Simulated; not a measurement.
System: Mn3B4, space group Immm.

```xyz
7
Lattice="-1.4800 1.5160 6.4300 1.4800 -1.5160 6.4300 1.4800 1.5160 -6.4300" Properties=species:S:1:pos:R:3 pbc="T T T"
Mn    0.0000    0.0000    2.3920
Mn    0.0000    0.0000   10.4680
Mn    1.4800    0.0000    0.0000
B     1.4800    0.0000    5.6970
B     0.0000    1.5160    0.7330
B     0.0000    0.0000    4.7711
B     0.0000    0.0000    8.0889
```

Computed with an electronic-structure code: LDA; plane-wave spin-polarised DFT, collinear, default PAW files, self-consistent single point. Settings: cutoff 420 eV, 20×20×20 k-mesh, Fermi-Dirac occupations, smearing width 0.15 eV, initial order ferro +++, supercell matrix ([1, 0, 0], [0, 1, 0], [0, 0, 1]), start orbitals atoms, PAW set soft 2, starting moments 3.5 3.5 3.5 0 0 0 0 μB. The run is spin-polarised. Functional: LDA. The cell is a database entry; whether it is the phase that this substance takes at low temperature was not checked, so the results belong to this structure alone.

Question: What does the calculation give for the site moment?

The site moments add up to 5.01 μB, near the cell's 5.24 μB; the rest lies between the atoms. Symmetry leaves 4 kinds of site among the 7 atoms, and equivalent atoms carry values of equal size. Of the site moment by atom, the largest in size is 1.86 μB, on Mn1.

Site moment by atom:

| atom | site moment (μB) |
| --- | --- |
| Mn1 | 1.86 |
| Mn2 | 1.86 |
| Mn3 | 1.40 |
| B4 | -0.01 |
| B5 | -0.01 |
| B6 | -0.05 |
| B7 | -0.05 |

Cost of the run (SCF, LDA, spin-polarised, Mn3B4, 7 atoms, k-mesh 20×20×20, cutoff 420 eV): 2.2 min of wall time on 4 threads of Arm Neoverse V1, shared host.

[Logs and program files are shortened in this print: banners, set-up blocks, solver, clock and traceback lines can be left out without a mark of their own.]

[Logs are printed without paths, hosts, clocks, repeated set-up lines and the standing remarks that a program may print on its own settings, such as how far it seeks lower states.]

[Hosts, paths, dates, database ids (printed as entryN), source tags and the programs' standing remarks are cut or masked in the printed files.]

[Where a cell is said to come from a database of computed structures, the database is the Materials Project.]
